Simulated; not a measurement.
# SnSb (Fm-3m): phonons and vibrational spectra

How does SnSb (Fm-3m) vibrate, and is this structure a minimum?

Program: an electronic-structure code. Level of theory: DFT PBEsol, scalar-relativistic, plane waves, PAW; PAW set soft_1. Results are calculated unless marked as measured.

## (1) The starting structure

It takes space group Fm-3m (No. 225, cubic). Conventional cell: a = 6.130 Å, b = 6.130 Å, c = 6.130 Å, α = 90.00°, β = 90.00°, γ = 90.00°. Sn has 6 Sb at 3.06 Å nearest. Nearest to Sb lie 6 Sn at 3.06 Å. Farther neighbours are not listed.

Coordinates:

```cif
data_structure
_symmetry_space_group_name_H-M 'P 1'
_symmetry_Int_Tables_number 1
_cell_length_a 4.3346
_cell_length_b 4.3346
_cell_length_c 4.3346
_cell_angle_alpha 60.000
_cell_angle_beta 60.000
_cell_angle_gamma 60.000
_cell_volume 57.59
loop_
_atom_site_label
_atom_site_type_symbol
_atom_site_fract_x
_atom_site_fract_y
_atom_site_fract_z
_atom_site_occupancy
Sn1 Sn 0.00000 0.00000 0.00000 1
Sb2 Sb 0.50000 0.50000 0.50000 1
```

## (2) Bringing the structure to rest

The cell and atoms are relaxed, since residual forces and stress would shift the frequencies.

Input file input.yaml:

```yaml
crystal:
  lattice:
    - [0.0, 3.065, 3.065]
    - [3.065, 0.0, 3.065]
    - [3.065, 3.065, 0.0]
  atoms:
    - { symbol: Sn, position: [0.0, 0.0, 0.0] }
    - { symbol: Sb, position: [0.5, 0.5, 0.5] }
kpoints:
  mp_grid: { grid: [12, 12, 12] }
hamiltonian:
  xc: pbesol
  pseudopotentials: { kind: paw, paw: { folder: soft_1 }, xc_functional: pbe }
scf:
  occupations: { method: gaussian, width: 0.1 }
output:
  forces: true
  stress: true
  eigenvalues: true
  write_density: true
  write_potential: true
  elf: true
  volumetric_format: npy
relax:
  adjacent_minimum: "off"
  f_tol: 0.005
  max_steps: 80
  cell: { stress_tol: 0.05 }
```

On the command line:

```
$ dft run input.yaml --threads 4 --pin off --max-ram 10240MiB --backend cpu --events-out ev --progress --plain --runs-dir out
```

Numbers of over 12 decimals in the logs are rounded to 6 here.

The program printed:

```text
Engine: dft, aarch64-unknown-linux-gnu
Pseudopotentials: kind: paw
Pseudopotential: Sn, paw, valence charge 14, recommended cutoff 420 eV (normal), soft_1/Sn.paw
Pseudopotential: Sb, paw, valence charge 15, recommended cutoff 420 eV (normal), soft_1/Sb.paw
Functional definition: PBEsol
  exchange = pbesol_x
  correlation = pbesol_c
Crystal: 2 atoms, lattice volume = 57.587 Å³
Basis set: ecut = 420 eV, 1139 PW (Γ), exchange–correlation on 60×60×60 points (8 copies of the dense FFT grid, shifted against one another)
Bands: 19, of which v1, the nominal top of the filled ones, is band 15 counted from 1 (14 counted from 0)
Symmetry: 48 space group operations
Space group: Fm-3m (ITA 225), of the structure as read, at distance tolerance 3.9e-5 Å
k-points: 72 of 1728
Non-local potential: Sn, projectors of the file, l = 0: 2, l = 1: 2, l = 2: 2, l = 3: 1
Non-local potential: Sb, projectors of the file, l = 0: 2, l = 1: 2, l = 2: 2, l = 3: 1
PAW form: soft (Blöchl's): semilocal exchange-correlation on the pseudo side does not see the compensation charge
PAW frozen core: Sn, regenerated for the run's functional, and the local potential with it (the file was generated under x = pbe(κ = 0.804, μ = 0.219515), c = pbe(β = 0.066725))
PAW frozen core: Sb, regenerated for the run's functional, and the local potential with it (the file was generated under x = pbe(κ = 0.804, μ = 0.219515), c = pbe(β = 0.066725))
PAW one-centre angular grid: Sn, 590 points (default); XC on 64 Gauss nodes
PAW one-centre angular grid: Sb, 590 points (default); XC on 64 Gauss nodes
Initial density: superposition of atomic densities (chi_scale 0.1, normalization cell, long waves kept (reshape's long-wave potential 0.00 eV rms))
Initial wavefunctions: pseudopotential atomic-orbital guess
Functional: x = pbesol(κ = 0.804, μ = 0.123457), c = pbesol(β = 0.046)
SCF iter   1: F=—  HF=-12358.064799 eV  |F-HF|=—  |Δ(HF+E_count)|=         —  Δρ=1.32e-2  dr2=8.31e-2  ethr=3.10e-3  ⟨swp⟩=6.2  Hψ=7296  notcnv=0
preconditioner: auto → Kerker (q_TF=auto, 2.434 Å⁻¹)  [metal: Δε(μ)=0.053 eV  Ē_g=17.425 eV  σ=0.100 eV  W_gap=0.29  n_scr=14 (ndim 8)  ℏωp=21.3 eV  f_vac=0.000  D(μ)=1.16/eV (n_scr^D=8)]
SCF iter   2: F=—  HF=-12358.055657 eV  |F-HF|=—  |Δ(HF+E_count)|=   9.14e-3  Δρ=8.57e-3  dr2=3.43e-2  ethr=2.87e-4  ⟨swp⟩=1.2  Hψ=1981  notcnv=0
SCF iter   3: F=—  HF=-12358.054836 eV  |F-HF|=—  |Δ(HF+E_count)|=   8.20e-4  Δρ=1.35e-3  dr2=1.10e-3  ethr=1.18e-4  ⟨swp⟩=2.0  Hψ=2400  notcnv=0
SCF iter   4: F=—  HF=-12358.055017 eV  |F-HF|=—  |Δ(HF+E_count)|=   1.80e-4  Δρ=3.97e-4  dr2=9.49e-5  ethr=3.79e-6  ⟨swp⟩=2.2  Hψ=2065  notcnv=0
SCF iter   5: F=—  HF=-12358.055044 eV  |F-HF|=—  |Δ(HF+E_count)|=   2.74e-5  Δρ=2.03e-4  dr2=3.33e-5  ethr=3.27e-7  ⟨swp⟩=2.0  Hψ=2355  notcnv=0  defer=2
SCF iter   6: F=—  HF=-12358.055035 eV  |F-HF|=—  |Δ(HF+E_count)|=   8.92e-6  Δρ=5.70e-5  dr2=2.02e-6  ethr=1.15e-7  ⟨swp⟩=2.0  Hψ=2034  notcnv=0  defer=2
SCF iter   7: F=-12358.055035 eV  HF=-12358.055035 eV  |F-HF|=2.48e-8  |Δ(HF+E_count)|=   7.83e-7  Δρ=8.25e-6  dr2=2.92e-8  ethr=3.45e-10  ⟨swp⟩=9.6  Hψ=11286  notcnv=0
SCF 1 converged in 7 iterations: F = -12358.055035 eV  dr2 = 2.92e-8
  greatest PAW one-centre occupation: 0.996 electrons in one spin orbital (limit 2), on the Sb atom at site 1 (counted from 0), in its partial waves of l = 2
relax step   1: F+E_penalty+E_count = -12358.05503455 eV  Δ(F+E_penalty+E_count) = +0.000e0 eV  max|allowed force component| = 2.580e-29 eV/Å  Δτ_max = 0.0000 Å  P = -1.214 GPa  Ω = 57.587 Å³  (7 SCF iters, dr2 threshold 1.00e-7 eV, accepted)
Crystal: 2 atoms, lattice volume = 55.627 Å³
Basis set: ecut = 420 eV, 1067 PW (Γ), exchange–correlation on 60×60×60 points (8 copies of the dense FFT grid, shifted against one another)
Initial density: handed on by an earlier stage of this run
Initial wavefunctions: those handed on with the density
iter 1 solved again at ethr=1.02e-6 eV; its pass at ethr=3.10e-3 eV (dr2=2.96e-4 eV) is discarded
SCF iter   1: F=—  HF=-12358.057973 eV  |F-HF|=—  |Δ(HF+E_count)|=         —  Δρ=7.50e-4  dr2=2.94e-4  ethr=1.02e-6  ⟨swp⟩=2.8  Hψ=9655  notcnv=0
preconditioner: auto → Kerker (q_TF=auto, 2.448 Å⁻¹)  [metal: Δε(μ)=0.034 eV  Ē_g=17.733 eV  σ=0.100 eV  W_gap=0.19  n_scr=14 (ndim 8)  ℏωp=21.7 eV  f_vac=0.000  D(μ)=1.10/eV (n_scr^D=8)]
SCF iter   2: F=—  HF=-12358.058028 eV  |F-HF|=—  |Δ(HF+E_count)|=   5.50e-5  Δρ=5.13e-4  dr2=1.53e-4  ethr=1.01e-6  ⟨swp⟩=1.0  Hψ=1368  notcnv=0
SCF iter   3: F=—  HF=-12358.058055 eV  |F-HF|=—  |Δ(HF+E_count)|=   2.68e-5  Δρ=8.99e-5  dr2=7.74e-6  ethr=5.27e-7  ⟨swp⟩=1.0  Hψ=1368  notcnv=0
SCF iter   4: F=—  HF=-12358.058057 eV  |F-HF|=—  |Δ(HF+E_count)|=   2.48e-6  Δρ=3.00e-5  dr2=6.88e-7  ethr=2.67e-8  ⟨swp⟩=2.0  Hψ=1631  notcnv=0
SCF iter   5: F=-12358.058058 eV  HF=-12358.058058 eV  |F-HF|=1.96e-9  |Δ(HF+E_count)|=   6.11e-8  Δρ=5.29e-6  dr2=1.26e-8  ethr=6.90e-10  ⟨swp⟩=10.9  Hψ=11204  notcnv=0
SCF 2 converged in 5 iterations: F = -12358.058058 eV  dr2 = 1.26e-8
relax step   2: F+E_penalty+E_count = -12358.05805752 eV  Δ(F+E_penalty+E_count) = -3.023e-3 eV  max|allowed force component| = 1.542e-29 eV/Å  Δτ_max = 0.0000 Å  P = +0.813 GPa  Ω = 55.627 Å³  energy of the carried Pulay correction = +1.487e-4 eV  (5 SCF iters, dr2 threshold 2.00e-7 eV, accepted)
Crystal: 2 atoms, lattice volume = 56.397 Å³
iter 1 solved again at ethr=3.14e-7 eV; its pass at ethr=3.10e-3 eV (dr2=9.10e-5 eV) is discarded
SCF iter   1: F=—  HF=-12358.059832 eV  |F-HF|=—  |Δ(HF+E_count)|=         —  Δρ=3.03e-4  dr2=4.81e-5  ethr=3.14e-7  ⟨swp⟩=3.0  Hψ=9245  notcnv=0
preconditioner: auto → Kerker (q_TF=auto, 2.442 Å⁻¹)  [metal: Δε(μ)=0.039 eV  Ē_g=17.675 eV  σ=0.100 eV  W_gap=0.22  n_scr=14 (ndim 8)  ℏωp=21.6 eV  f_vac=0.000  D(μ)=1.15/eV (n_scr^D=8)]
SCF iter   2: F=—  HF=-12358.059842 eV  |F-HF|=—  |Δ(HF+E_count)|=   9.54e-6  Δρ=2.06e-4  dr2=2.49e-5  ethr=1.66e-7  ⟨swp⟩=1.0  Hψ=1368  notcnv=0
SCF iter   3: F=—  HF=-12358.059846 eV  |F-HF|=—  |Δ(HF+E_count)|=   4.26e-6  Δρ=3.44e-5  dr2=1.21e-6  ethr=8.59e-8  ⟨swp⟩=1.0  Hψ=1368  notcnv=0
SCF iter   4: F=-12358.059847 eV  HF=-12358.059847 eV  |F-HF|=6.99e-9  |Δ(HF+E_count)|=   4.20e-7  Δρ=1.01e-5  dr2=4.78e-8  ethr=6.90e-10  ⟨swp⟩=11.7  Hψ=10914  notcnv=0
SCF 3 converged in 4 iterations: F = -12358.059847 eV  dr2 = 4.78e-8
relax step   3: F+E_penalty+E_count = -12358.05984662 eV  Δ(F+E_penalty+E_count) = -1.789e-3 eV  max|allowed force component| = 1.956e-29 eV/Å  Δτ_max = 0.0000 Å  P = -0.033 GPa  Ω = 56.397 Å³  energy of the carried Pulay correction = +8.967e-5 eV  (4 SCF iters, dr2 threshold 2.00e-7 eV, accepted)
Initial wavefunctions: pseudopotential atomic-orbital guess (no wavefunctions were taken with the density)
iter 1 solved again at ethr=4.11e-7 eV; its pass at ethr=3.10e-3 eV (dr2=1.19e-4 eV) is discarded
SCF iter   1: F=—  HF=-12358.059759 eV  |F-HF|=—  |Δ(HF+E_count)|=         —  Δρ=1.78e-5  dr2=7.31e-8  ethr=4.11e-7  ⟨swp⟩=3.0  Hψ=11179  notcnv=0
eigensolver tolerance schedule: the retry pair's looser diagonalisation over-reported the residual by 1629.48 of it (diagonalisation noise at 0.28 of the residual, at the tolerance the schedule requests for it); recorded, not acted on — ethr = c·dr2/N_el stays at c = 1.0e-1
preconditioner: auto → Kerker (q_TF=auto, 2.442 Å⁻¹)  [metal: Δε(μ)=0.039 eV  Ē_g=17.673 eV  σ=0.100 eV  W_gap=0.22  n_scr=14 (ndim 8)  ℏωp=21.6 eV  f_vac=0.000  D(μ)=1.15/eV (n_scr^D=8)]
SCF iter   2: F=—  HF=-12358.059760 eV  |F-HF|=—  |Δ(HF+E_count)|=   4.37e-7  Δρ=1.01e-5  dr2=3.48e-8  ethr=2.52e-10  ⟨swp⟩=2.8  Hψ=2693  notcnv=0
SCF iter   3: F=—  HF=-12358.059760 eV  |F-HF|=—  |Δ(HF+E_count)|=   1.85e-9  Δρ=3.01e-6  dr2=7.72e-9  ethr=1.20e-10  ⟨swp⟩=2.7  Hψ=2454  notcnv=0
SCF iter   4: F=—  HF=-12358.059760 eV  |F-HF|=—  |Δ(HF+E_count)|=  9.09e-11  Δρ=1.13e-6  dr2=1.25e-9  ethr=2.66e-11  ⟨swp⟩=2.0  Hψ=2391  notcnv=0
SCF iter   5: F=—  HF=-12358.059760 eV  |F-HF|=—  |Δ(HF+E_count)|=  1.82e-10  Δρ=3.86e-7  dr2=9.71e-11  ethr=4.30e-12  ⟨swp⟩=2.0  Hψ=1638  notcnv=0
SCF iter   6: F=-12358.059760 eV  HF=-12358.059760 eV  |F-HF|=3.64e-12  |Δ(HF+E_count)|=  1.82e-11  Δρ=5.47e-8  dr2=1.54e-12  ethr=1.00e-12  ⟨swp⟩=6.0  Hψ=5828  notcnv=0
SCF 4 converged in 6 iterations: F = -12358.059760 eV  dr2 = 1.54e-12
relax step   4: F+E_penalty+E_count = -12358.05975967 eV  Δ(F+E_penalty+E_count) = +8.695e-5 eV  max|allowed force component| = 1.075e-29 eV/Å  Δτ_max = 0.0000 Å  P = -0.033 GPa  Ω = 56.397 Å³  stress off target by 3.34e-2 GPa  SCF on the basis re-selected at this cell (its energy is not comparable with the rows above)  (6 SCF iters)
basis re-selected at this cell: Δ(F+E_penalty+E_count) = +8.695e-5 eV, ΔP = -0.000 GPa vs the last step (what re-selecting the basis moved, of the pressure what is left beyond the Pulay correction that the steps carried, after the strain that the cell walked since its last selection, with what the two solves' SCF thresholds leave and, on support functions, any second-order correction that the steps lacked; it is no m [...]
SCF converged after 6 iterations
Free energy (F): -12358.059760 eV
Harris-Foulkes:  -12358.059760 eV  (|F-HF|=3.64e-12)
Internal energy: -12358.054023 eV  (E = F + TS)
E sigma→0 (E₀):  -12358.056891 eV
Entropy (-TS):   -0.005736 eV (-2.868 meV/atom)
Fermi energy:    10.399648 eV
--- Per-component energies (eV) ---
  E_band       = -243.753983
  E_kinetic    = 331.548367
  E_local      = -2574.078271  (includes V_loc(G=0)·N_el)
  E_nonlocal   = 538.724542
  E_hartree    = 1156.665899
  E_xc         = -223.084123
  E_vxc        = -171.455758  (∫ρ·V_xc dr)
  E_paw        = -8764.199331  (= ΣΔE_a)
  E_vpaw       = -681.825085  (= ΣTr[D̂ρ^β])
  E_aug_tail   = 0.000423  (compensation charges beyond the density's cutoff)
  E_ewald      = -2824.248225
  E_core_change = 0.616695  (= ΣΔE_core)
  E_smearing   = -0.005736  (= −TS)
  E_closure    = -0.000000  (closes the sum)
  Σ components = -12358.059760   (vs F -12358.059760, Δ=0.00e0)
--- Forces (eV/Å), atoms counted from 1 ---
  atom   1  Sn    -0.00000000     0.00000000    -0.00000000
  atom   2  Sb     0.00000000    -0.00000000    -0.00000000
  max |Σ_I F_I| component: 2.06e-29 eV/Å
--- Stress (GPa, compression-positive) ---
       -0.033425      -0.000000      -0.000000
       -0.000000      -0.033425      -0.000000
       -0.000000      -0.000000      -0.033425
  P = ⅓ Tr σ = -0.0334 GPa (-0.334 kbar)
--- Band table (eV; the first three rows and the last of 72) ---
  k-point 0: bands = [... 11 lower, 8.0840, 9.5817, 9.5817, 9.5817, 15.0023, 15.0023, 15.0023, 15.7980]
  k-point 1: bands = [... 11 lower, 7.3873, 9.5916, 9.5916, 10.1008, 14.5832, 14.5832, 14.6821, 15.6444]
  k-point 2: bands = [... 11 lower, 6.1949, 9.6302, 9.6302, 10.7507, 13.7495, 13.7495, 14.0261, 15.6948]
  k-point 71: bands = [... 11 lower, 3.3271, 6.0065, 6.0065, 11.4105, 12.1580, 16.0282, 16.0282, 18.3941]
--- Relaxed structure (3 steps of the walk, 3 accepted, 1 SCFs on fresh bases) ---
  F+E_penalty+E_count = -12358.05975967 eV   max|allowed force component| = 1.075e-29 eV/Å   (the final SCF, on the basis selected at the relaxed cell)
  cell:  # Å, volume = 56.3966 Å³
    - [0, 3.043741, 3.043741]
    - [3.043741, 0, 3.043741]
    - [3.043741, 3.043741, 0]
  atoms:
    - { symbol: Sn, position: [0, 0, 0] }
    - { symbol: Sb, position: [0.5, 0.5, 0.5] }
```

The job ended after 3.9 s (4 threads of Arm Neoverse V2, shared host; peak memory 0.41 GiB; 14 s of CPU time).

Step by step:

```tsv
step	energy less that of the first step (eV)	largest force component (eV/Å)	pressure (GPa)	volume (Å³)
1	0.0000	0.0000	-1.21	57.59
2	-0.0030	0.0000	0.81	55.63
3	-0.0048	0.0000	-0.03	56.40
4*	-0.0047	0.0000	-0.03	56.40
```

Relaxation steps marked * repeat the geometry before them on a plane-wave basis chosen anew for their cell, so energy and pressure can jump there.

Forces are held to the 48 operations that the run works with; a distortion that breaks them can't arise in this run.

```tsv
conventional cell, symmetrised	before	after	change
a (Å)	6.130	6.087	-0.7 %
b (Å)	6.130	6.087	-0.7 %
c (Å)	6.130	6.087	-0.7 %
volume (Å³/atom)	28.79	28.20	-2.1 %
```

The relaxed structure:

```xyz
2
Lattice="0.0000 3.0437 3.0437 3.0437 0.0000 3.0437 3.0437 3.0437 0.0000" Properties=species:S:1:pos:R:3 pbc="T T T"
Sn    0.0000    0.0000    0.0000
Sb    3.0437    3.0437    3.0437
```

Numbers from this step:

```
pressure          : -0.03342 GPa
volume per atom   : 28.20 Å³
gap on the k-mesh : 0 eV
```

Electrostatic potential energy in the ac plane of the conventional cell at fractional y = 0.000, with atoms of Sn and Sb within 0.2 Å of it. With pseudopotentials it is smooth inside the atoms' cores, unlike the true potential.

Ten even steps from '_' (-30 eV) to '@' (13 eV), each cell a mean:
```
@@++--##@@##::______..++%%%%++--%%
--::++%%@@%%++..__..--##@@@@##----
++**%%@@@@@@%%**++++##@@@@@@@@##++
%%%%@@@@@@@@@@%%%%%%@@@@@@@@@@@@%%
%%@@@@@@@@@@@@@@%%%%@@@@@@@@@@@@%%
++**%%@@@@@@%%**++++##@@@@@@@@##++
__::++%%@@%%++::----==##@@@@##--..
____--##@@##--++@@%%--++%%%%++..__
____::##%%##--##@@@@--++%%%%++____
____==%%@@%%==--##++::**@@%%**..__
::==##@@@@@@##==----++%%@@@@%%++::
##%%@@@@@@@@@@%%####%%@@@@@@@@%%##
%%@@@@@@@@@@@@@@%%@@@@@@@@@@@@@@@@
##%%@@@@@@@@@@%%####%%@@@@@@@@%%##
--==##@@@@@@##==::--++%%@@@@%%++--
**--==%%@@%%==______::**@@%%**::++
@@**--##%%##::________++%%%%++--@@
```
Columns run along a (6.1 Å; values clipped at the 3rd and 97th percentile), rows up along c (6.1 Å), edges of the conventional cell, whose origin can differ from the input's. Atoms in or near the plane, at fractional coordinates: Sn at (0.00, 0.00), Sn at (0.50, 0.50), Sb at (0.50, 0.00), Sb at (0.00, 0.50).

ELF in the ac plane of the conventional cell at fractional y = 0.000, with atoms of Sn and Sb within 0.2 Å of it. It is the smooth field of the valence electrons, not physical close to the nuclei.

Ten even steps from '_' (0.00) to '@' (0.55), each cell a mean:
```
__..++**@@@@**::....==%%@@%%++--__
::==++**##%%##++--==**%%%%##**++--
++****++++##%%%%##%%%%%%++==++**++
%%##**--::==##@@@@@@%%++--::==##%%
@@@@##==::--**##%%%%##==::--++%%@@
%%%%%%##++++****++****++==++%%%%%%
==++##%%##**++==::--++**##%%%%**==
..::**@@@@**==..____--**%%@@%%==..
..::**@@@@**==..____::++%%@@##--..
::==##@@%%**++::....==**##@@%%++::
**##%%%%****++++====++****##%%##**
@@@@%%++--==**********++--==##%%@@
@@%%**--::--**%%@@@@##++::::++##@@
****++==--++%%@@@@@@%%##==--++****
==++++++**%%%%##****##%%##****++++
..::++**%%@@##==::::++%%@@##**==..
__..==**@@@@**::....==%%@@%%++::__
```
Columns run along a (6.1 Å), rows up along c (6.1 Å), edges of the conventional cell, whose origin can differ from the input's. Atoms in or near the plane, at fractional coordinates: Sn at (0.00, 0.00), Sn at (0.50, 0.50), Sb at (0.50, 0.00), Sb at (0.00, 0.50).

Valence density in the ac plane of the conventional cell at fractional y = 0.000, with atoms of Sn and Sb within 0.2 Å of it. It is the smooth field of the valence electrons, not physical close to the nuclei.

Values in e/Å³, 9 rows by 16 columns, each cell a mean:
```
 7  3  1  0  0  0  2  6  7  3  1  0  0  0  2  5
 0  0  0  0  0  0  0  0  1  0  0  0  0  0  0  0
 0  0  0  0  0  0  0  0  0  0  0  0  0  0  0  0
 4  2  1  0  0  0  1  3  4  2  0  0  0  0  1  3
12  6  1  0  0  0  3  8 10  5  1  0  0  1  3 10
 2  1  0  0  0  0  1  2  2  1  0  0  0  0  1  2
 0  0  0  0  0  0  0  0  0  0  0  0  0  0  0  0
 1  1  0  0  0  0  0  1  1  1  0  0  0  0  0  1
 9  4  1  0  0  0  2  8 10  5  1  0  0  0  2  7
```
Columns run along a (6.1 Å), rows up along c (6.1 Å), edges of the conventional cell, whose origin can differ from the input's. Atoms in or near the plane, at fractional coordinates: Sn at (0.00, 0.00), Sn at (0.50, 0.50), Sb at (0.50, 0.00), Sb at (0.00, 0.50).

In this step the volume went from 28.79 to 28.20 Å³/atom.

## (3) Relaxing to small forces for the phonons

Phonons need a cell at rest on their own settings, so the relaxation is repeated with tight tolerances on forces and stress, using the mesh and the filling of the phonon run that follows.

input.yaml, the sections that differ from step 2:

```yaml
crystal:
  lattice:
    - [0.0, 3.0437414687, 3.0437414687]
    - [3.0437414687, 0.0, 3.0437414687]
    - [3.0437414687, 3.0437414687, 0.0]
  atoms:
    - { symbol: Sn, position: [0.0, 0.0, 0.0] }
    - { symbol: Sb, position: [0.5, 0.5, 0.5] }
scf:
  occupations: { method: methfessel_paxton, width: 0.2 }
output:
  forces: true
  stress: true
  eigenvalues: true
relax:
  adjacent_minimum: "off"
  f_tol: 0.001
  max_steps: 60
  cell: { stress_tol: 0.01 }
# kpoints, hamiltonian: as in step 2
```

The program printed:

```text
[...]
Crystal: 2 atoms, lattice volume = 56.397 Å³
Basis set: ecut = 420 eV, 1067 PW (Γ), exchange–correlation on 60×60×60 points (8 copies of the dense FFT grid, shifted against one another)
Bands: 19, of which v1, the nominal top of the filled ones, is band 15 counted from 1 (14 counted from 0)
Symmetry: 48 space group operations
[...]
k-points: 72 of 1728
[...]
k-point 71: bands = [... 11 lower, 3.3359, 6.0130, 6.0130, 11.4216, 12.1696, 16.0382, 16.0382, 18.4097]
--- Relaxed structure (3 steps of the walk, 3 accepted, 1 SCFs on fresh bases) ---
[...]
cell:  # Å, volume = 56.3596 Å³
    - [0, 3.043074, 3.043074]
    - [3.043074, 0, 3.043074]
    - [3.043074, 3.043074, 0]
  atoms:
    - { symbol: Sn, position: [0, 0, 0] }
    - { symbol: Sb, position: [0.5, 0.5, 0.5] }
[key lines of the parts left out:]
SCF converged after 8 iterations
Free energy (F): -12358.057595 eV
Fermi energy:    10.413353 eV
P = ⅓ Tr σ = -0.0000 GPa (-0.000 kbar)
```

Elapsed: 3.5 s, on 4 threads; peak memory 0.4 GiB.

Little changed from the start: no atom moved by 0.005 Å and no cell edge by 0.1 %.

Numbers from this step:

| Property | Result |
| --- | --- |
| pressure | -4.47e-5 GPa |
| volume per atom | 28.18 Å³ |

The forces vanish by symmetry and the pressure is 0.000 GPa, within the tolerances set. The cell now holds 28.18 Å³/atom.

(Part 1 of 2 ends here.)

[Logs are printed without paths, hosts, clocks, repeated set-up lines and the standing remarks that a program may print on its own settings, such as how far it seeks lower states.]

[Hosts, paths, dates, database ids (printed as entryN), source tags and the programs' standing remarks are cut or masked in the printed files.]
